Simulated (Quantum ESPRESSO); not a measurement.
**Bands by layer and vacuum level of the (100) face of bcc Ba (4-atom slab)**

Aim: the bands that angle-resolved photoemission would see on the (100) face of bcc Ba (4-atom slab), and the vacuum level.

Method: DFT, PBE, plane waves, ultrasoft GBRV pseudopotentials, scalar-relativistic, in the first sound run; inputs show where later runs differ, in Quantum ESPRESSO 7.5.

The database entry behind the starting cell differs from later determinations by our own check (0.1 to 0.3 % short, probably kX units), so it need not match the best structure at ambient conditions.

## Step 1: Starting point

Symmetry: Im-3m, No. 229, cubic system. Conventional cell: a = 5.013 Å, b = 5.013 Å, c = 5.013 Å, α = 90.00°, β = 90.00°, γ = 90.00°. Nearest to Ba lie 8 Ba at 4.34 Å.

## Step 2: The crystal that the slab is cut from: self-consistent run

The crystal itself, as given and without relaxation, is the reference for what the surface changes.

File scf.in:

```
&control
  calculation = 'scf'
  prefix = 'pes'
  outdir = './tmp'
  pseudo_dir = './pp'
  tprnfor = .true.
  tstress = .true.
/
&system
  ibrav = 0
  nat = 1
  ntyp = 1
  ecutwfc = 40.0
  ecutrho = 200.0
  occupations = 'smearing'
  nbnd = 17
  smearing = 'fd'
  degauss = 0.00367
/
&electrons
  conv_thr = 6e-09
  mixing_beta = 0.5
  electron_maxstep = 120
/
ATOMIC_SPECIES
Ba 137.3270 ba_pbe_v1.uspp.F.UPF
CELL_PARAMETERS angstrom
 -2.506500000 2.506500000 2.506500000
 2.506500000 -2.506500000 2.506500000
 2.506500000 2.506500000 -2.506500000
ATOMIC_POSITIONS crystal
Ba 0.000000000 0.000000000 0.000000000
K_POINTS automatic
12 12 12 0 0 0
```

Launch:

```bash
$ OMP_NUM_THREADS=1 mpirun -n 4 pw.x -nk 4 -in scf.in > scf.out
```

Log:

```text
Program PWSCF v.7.5 starts

     This program is part of the open-source Quantum ESPRESSO suite
     for quantum simulation of materials; please cite
         "P. Giannozzi et al., J. Phys.:Condens. Matter 21 395502 (2009);
         "P. Giannozzi et al., J. Phys.:Condens. Matter 29 465901 (2017);
         "P. Giannozzi et al., J. Chem. Phys. 152 154105 (2020);
          URL
     in publications or presentations arising from this work. More details at

     Parallel version (MPI & OpenMP), running on       4 processor cores
     Number of MPI processes:                 4
     Threads/MPI process:                     1

     MPI processes distributed on     1 nodes
     343989 MiB available memory on the printing compute node when the environment starts

     Current dimensions of program PWSCF are:
     Max number of different atomic species (ntypx) = 10
     Max number of k-points (npk) =  40000
     Max angular momentum in pseudopotentials (lmaxx) =  4
     Message from routine setup:
     using ibrav=0 with symmetry is DISCOURAGED, use correct ibrav instead

     K-points division:     npool     =       4
     Subspace diagonalization in iterative solution of the eigenvalue problem:
     a serial algorithm will be used

     G-vector sticks info
     --------------------
     sticks:   dense  smooth     PW     G-vecs:    dense   smooth      PW
     Sum        1019     809    281                20377    14579    3043

     Using Slab Decomposition

     bravais-lattice index     =            0
     lattice parameter (alat)  =       8.2040  a.u.
     unit-cell volume          =     425.0693 (a.u.)^3
     number of atoms/cell      =            1
     number of atomic types    =            1
     number of electrons       =        10.00
     number of Kohn-Sham states=           17
     kinetic-energy cutoff     =      40.0000  Ry
     charge density cutoff     =     200.0000  Ry
     scf convergence threshold =      6.0E-09
     mixing beta               =       0.5000
     number of iterations used =            8  plain     mixing
     Exchange-correlation= SLA  PW   PBE  PBE
                           (   1   4   3   4   0   0   0)

     celldm(1)=   8.204029  celldm(2)=   0.000000  celldm(3)=   0.000000
     celldm(4)=   0.000000  celldm(5)=   0.000000  celldm(6)=   0.000000

     crystal axes: (cart. coord. in units of alat)
               a(1) = (  -0.577350   0.577350   0.577350 )
               a(2) = (   0.577350  -0.577350   0.577350 )
               a(3) = (   0.577350   0.577350  -0.577350 )

     reciprocal axes: (cart. coord. in units 2 pi/alat)
               b(1) = ( -0.000000  0.866025  0.866025 )
               b(2) = (  0.866025 -0.000000  0.866025 )
               b(3) = (  0.866025  0.866025  0.000000 )

     PseudoPot. # 1 for Ba read from file:
     ./pp/ba_pbe_v1.uspp.F.UPF
     Pseudo is Ultrasoft + core correction, Zval = 10.0
     Generated by new atomic code, or converted to UPF format
     Using radial grid of  907 points,  7 beta functions with:
                l(1) =   0
                l(2) =   0
                l(3) =   1
                l(4) =   1
                l(5) =   2
                l(6) =   2
                l(7) =   3
     Q(r) pseudized with  6 coefficients,  rinner =    1.700   1.700   1.700
                                                       1.700   1.700   1.700
                                                       1.700

     atomic species   valence    mass     pseudopotential
     Ba               10.00   137.32700     Ba( 1.00)

     48 Sym. Ops., with inversion, found

   Cartesian axes

     site n.     atom                  positions (alat units)
         1        Ba     tau(   1) = (   0.0000000   0.0000000   0.0000000  )

     number of k points=    72  Fermi-Dirac smearing, width (Ry)=  0.0037
                       cart. coord. in units 2pi/alat
        k(    1) = (   0.0000000   0.0000000   0.0000000), wk =   0.0011574
        k(    2) = (   0.0721688   0.0721688   0.0000000), wk =   0.0138889
        k(    3) = (   0.1443376   0.1443376   0.0000000), wk =   0.0138889
        k(    4) = (   0.2165064   0.2165064   0.0000000), wk =   0.0138889
        k(    5) = (   0.2886751   0.2886751   0.0000000), wk =   0.0138889
        k(    6) = (   0.3608439   0.3608439   0.0000000), wk =   0.0138889
        k(    7) = (  -0.4330127  -0.4330127   0.0000000), wk =   0.0069444
        k(    8) = (   0.1443376   0.0721688   0.0721688), wk =   0.0277778
        k(    9) = (   0.2165064   0.1443376   0.0721688), wk =   0.0555556
        k(   10) = (   0.2886751   0.2165064   0.0721688), wk =   0.0555556
        k(   11) = (   0.3608439   0.2886751   0.0721688), wk =   0.0555556
        k(   12) = (   0.4330127   0.3608439   0.0721688), wk =   0.0555556
        k(   13) = (   0.2886751   0.1443376   0.1443376), wk =   0.0277778
        k(   14) = (   0.3608439   0.2165064   0.1443376), wk =   0.0555556
        k(   15) = (   0.4330127   0.2886751   0.1443376), wk =   0.0555556
        k(   16) = (   0.5051815   0.3608439   0.1443376), wk =   0.0277778
[...]
k(   65) = (  -0.7216878  -0.1443376  -0.1443376), wk =   0.0092593
        k(   66) = (  -0.0000000  -0.0000000   0.5773503), wk =   0.0069444
        k(   67) = (   0.0000000  -0.0721688   0.6495191), wk =   0.0277778
        k(   68) = (  -0.8660254  -0.1443376  -0.1443376), wk =   0.0138889
        k(   69) = (  -0.7938566  -0.0721688  -0.1443376), wk =   0.0277778
        k(   70) = (   0.0000000   0.0000000   0.7216878), wk =   0.0069444
        k(   71) = (  -0.8660254  -0.0721688  -0.0721688), wk =   0.0138889
        k(   72) = (  -0.8660254  -0.8660254  -0.8660254), wk =   0.0011574

     Dense  grid:    20377 G-vectors     FFT dimensions: (  40,  40,  40)

     Smooth grid:    14579 G-vectors     FFT dimensions: (  36,  36,  36)

     Estimated max dynamical RAM per process >      54.16 MB

     Estimated total dynamical RAM >     201.72 MB

     Check: negative core charge=   -0.000001

     Initial potential from superposition of free atoms

     starting charge       9.9850, renormalised to      10.0000

     negative rho (up, down):  9.566E-02 0.000E+00
     Starting wfcs are   13 randomized atomic wfcs +    4 random wfcs

     total cpu time spent up to now is        1.1 secs

     per-process dynamical memory:    28.8 Mb

     Self-consistent Calculation

     iteration #  1     ecut=    40.00 Ry     beta= 0.50
     Davidson diagonalization with overlap
     ethr =  1.00E-02,  avg # of iterations =  7.1

     Threshold (ethr) on eigenvalues was too large:
[...]
13.1391

          k = 0.2887 0.2887 0.0000 (  1826 PWs)   bands (ev):

   -22.9475  -8.2778  -8.0385  -7.9294   4.6674   6.8188   6.8509   9.0664
     9.2653   9.6001  11.2323  11.9965  12.4174  12.6520  12.8021  12.8606
    13.0541

          k = 0.3608 0.3608 0.0000 (  1808 PWs)   bands (ev):

   -22.9395  -8.3576  -8.0650  -7.9299   4.9505   6.6577   6.9792   9.1457
     9.5129  10.4785  10.7693  11.8944  12.3275  12.6638  12.7893  12.8968
    13.0539

          k =-0.4330-0.4330 0.0000 (  1814 PWs)   bands (ev):

   -22.9366  -8.3864  -8.0746  -7.9302   5.0172   6.6022   7.1333   9.1129
     9.6937  10.4983  11.1361  11.8067  12.1017  12.3653  12.7468  12.8434
    13.0580

          k = 0.1443 0.0722 0.0722 (  1828 PWs)   bands (ev):

   -22.9717  -8.0210  -7.9483  -7.9352   3.5355   7.4623   7.4779   8.1294
     8.7057   9.1652  11.2344  11.5682  11.7384  12.6898  12.8813  12.8846
    13.2575

          k = 0.2165 0.1443 0.0722 (  1821 PWs)   bands (ev):

[...]
13.1761

          k = 0.2887 0.2165 0.0722 (  1816 PWs)   bands (ev):

[...]
13.0384

          k = 0.3608 0.2887 0.0722 (  1817 PWs)   bands (ev):

[...]
13.0177

          k = 0.4330 0.3608 0.0722 (  1804 PWs)   bands (ev):

[...]
13.0120

          k = 0.2887 0.1443 0.1443 (  1818 PWs)   bands (ev):

[...]
13.0144

          k = 0.3608 0.2165 0.1443 (  1813 PWs)   bands (ev):

[...]
12.9614

          k = 0.4330 0.2887 0.1443 (  1815 PWs)   bands (ev):

[...]
12.9905

          k = 0.5052 0.3608 0.1443 (  1811 PWs)   bands (ev):

[...]
k = 0.4330 0.2165 0.2165 (  1828 PWs)   bands (ev):

[...]
k =-0.0000-0.0000 0.1443 (  1817 PWs)   bands (ev):

[...]
k = 0.0000-0.0722 0.2165 (  1824 PWs)   bands (ev):

[...]
k = 0.0000-0.1443 0.2887 (  1815 PWs)   bands (ev):

[...]
k = 0.0722-0.0722 0.2887 (  1814 PWs)   bands (ev):

[...]
k =-0.0000-0.2165 0.3608 (  1819 PWs)   bands (ev):

[...]
k = 0.0722-0.1443 0.3608 (  1822 PWs)   bands (ev):

[...]
k = 0.0000-0.2887 0.4330 (  1811 PWs)   bands (ev):

[...]
k = 0.0722-0.2165 0.4330 (  1815 PWs)   bands (ev):

[...]
k = 0.1443-0.1443 0.4330 (  1804 PWs)   bands (ev):

[...]
k =-0.8660-0.3608-0.3608 (  1818 PWs)   bands (ev):

[...]
k =-0.7939-0.2887-0.3608 (  1815 PWs)   bands (ev):

[...]
k =-0.7217-0.2165-0.3608 (  1806 PWs)   bands (ev):

[...]
k =-0.7217-0.2887-0.2887 (  1814 PWs)   bands (ev):

[...]
k =-0.6495-0.2165-0.2887 (  1813 PWs)   bands (ev):

[...]
k = 0.2887 0.2887 0.2887 (  1799 PWs)   bands (ev):

[...]
k = 0.3608 0.3608 0.2887 (  1818 PWs)   bands (ev):

[...]
k = 0.4330 0.4330 0.2887 (  1806 PWs)   bands (ev):

[...]
k = 0.0000 0.0000 0.2887 (  1829 PWs)   bands (ev):

[...]
k = 0.4330 0.3608 0.3608 (  1805 PWs)   bands (ev):

[...]
k = 0.0000-0.0722 0.3608 (  1811 PWs)   bands (ev):

[...]
k =-0.0000-0.1443 0.4330 (  1807 PWs)   bands (ev):

[...]
k = 0.0722-0.0722 0.4330 (  1805 PWs)   bands (ev):

[...]
k = 0.0000-0.2165 0.5052 (  1818 PWs)   bands (ev):

[...]
k = 0.0722-0.1443 0.5052 (  1814 PWs)   bands (ev):

[...]
k =-0.8660-0.2887-0.2887 (  1806 PWs)   bands (ev):

[...]
k =-0.7939-0.2165-0.2887 (  1816 PWs)   bands (ev):

[...]
k =-0.7217-0.1443-0.2887 (  1817 PWs)   bands (ev):

[...]
k =-0.7217-0.2165-0.2165 (  1820 PWs)   bands (ev):

[...]
k = 0.4330 0.4330 0.4330 (  1824 PWs)   bands (ev):

[...]
k = 0.0000 0.0000 0.4330 (  1794 PWs)   bands (ev):

[...]
k =-0.0000-0.0722 0.5052 (  1812 PWs)   bands (ev):

[...]
k = 0.0000-0.1443 0.5774 (  1817 PWs)   bands (ev):

[...]
k = 0.0722-0.0722 0.5774 (  1816 PWs)   bands (ev):

[...]
k =-0.8660-0.2165-0.2165 (  1810 PWs)   bands (ev):

[...]
k =-0.7939-0.1443-0.2165 (  1816 PWs)   bands (ev):

[...]
k =-0.7217-0.1443-0.1443 (  1821 PWs)   bands (ev):

[...]
13.2553

          k =-0.0000-0.0000 0.5774 (  1814 PWs)   bands (ev):

[...]
12.9480

          k = 0.0000-0.0722 0.6495 (  1819 PWs)   bands (ev):

[...]
13.0609

          k =-0.8660-0.1443-0.1443 (  1828 PWs)   bands (ev):

[...]
13.2016

          k =-0.7939-0.0722-0.1443 (  1832 PWs)   bands (ev):

   -22.9107  -8.2633  -8.2327  -8.1791   5.5819   5.5953   8.2568   9.1274
     9.6236  10.7734  11.2627  11.7063  12.4474  13.0200  13.0225  13.0879
    13.2141

          k = 0.0000 0.0000 0.7217 (  1830 PWs)   bands (ev):

   -22.9089  -8.2458  -8.2237  -8.2237   5.5073   5.5169   9.0731   9.0731
     9.4206  10.2185  11.6882  11.6882  12.2380  13.0726  13.0726  13.0750
    13.1929

          k =-0.8660-0.0722-0.0722 (  1848 PWs)   bands (ev):

   -22.9067  -8.2555  -8.2347  -8.2257   5.4373   5.4491   9.1669   9.3068
     9.9691  10.6705  11.0593  11.1533  12.1481  13.0824  13.0944  13.1034
    13.3431

          k =-0.8660-0.8660-0.8660 (  1830 PWs)   bands (ev):

   -22.9046  -8.2458  -8.2458  -8.2458   5.3641   5.3641   9.9342   9.9342
     9.9342  10.6431  10.6431  10.6431  11.9260  13.1133  13.1133  13.1135
    13.3534

     the Fermi energy is     5.8998 ev

!    total energy              =     -70.27907461 Ry
     estimated scf accuracy    <          9.7E-11 Ry
     smearing contrib. (-TS)   =      -0.00077283 Ry
     internal energy E=F+TS    =     -70.27830177 Ry

     The total energy is F=E-TS. E is the sum of the following terms:
     one-electron contribution =     -12.81999425 Ry
     hartree contribution      =       8.56438599 Ry
     xc contribution           =     -27.60658722 Ry
     ewald contribution        =     -38.41610630 Ry

     convergence has been achieved in   6 iterations

     negative rho (up, down):  8.909E-02 0.000E+00

     Forces acting on atoms (cartesian axes, Ry/au):

     atom    1 type  1   force =     0.00000000    0.00000000    0.00000000

     Total force =     0.000000     Total SCF correction =     0.000000

     Computing stress (Cartesian axis) and pressure

     negative rho (up, down):  8.909E-02 0.000E+00
          total   stress  (Ry/bohr**3)                   (kbar)     P=        0.08
   0.00000052  -0.00000000  -0.00000000            0.08       -0.00       -0.00
  -0.00000000   0.00000052  -0.00000000           -0.00        0.08       -0.00
  -0.00000000  -0.00000000   0.00000052           -0.00       -0.00        0.08

     XML data file, charge density, pseudopotentials, collected wavefunctions

     Called by init_run:

     Called by electrons:

     Called by c_bands:

     Called by *egterg:

     Called by h_psi:
                                        0.00s GPU  (     581 calls)

     General routines

     Parallel routines

=------------------------------------------------------------------------------=
   JOB DONE.
=------------------------------------------------------------------------------=
```

The job ended after 6.2 s (4 MPI ranks of Intel Xeon 6975P-C (Granite Rapids), shared host).

This step gave:

| Item | Value |
| --- | --- |
| free energy | -956.1955 eV |
| Fermi energy | 5.900 eV |
| pressure | 0.008 GPa |

The run ends at a pressure of 0.01 GPa.

(Continued in part 2 of 9.)

[Logs are printed without paths, hosts, clocks, repeated set-up lines and the standing remarks that a program may print on its own settings, such as how far it seeks lower states.]

[Hosts, paths, dates, database ids (printed as entryN), source tags and the programs' standing remarks are cut or masked in the printed files.]

[Maps of the electrostatic potential energy from the unnamed code leave out the sawtooth potential of an applied field or a dipole correction, so their vacuum need not be flat; work functions include it.]
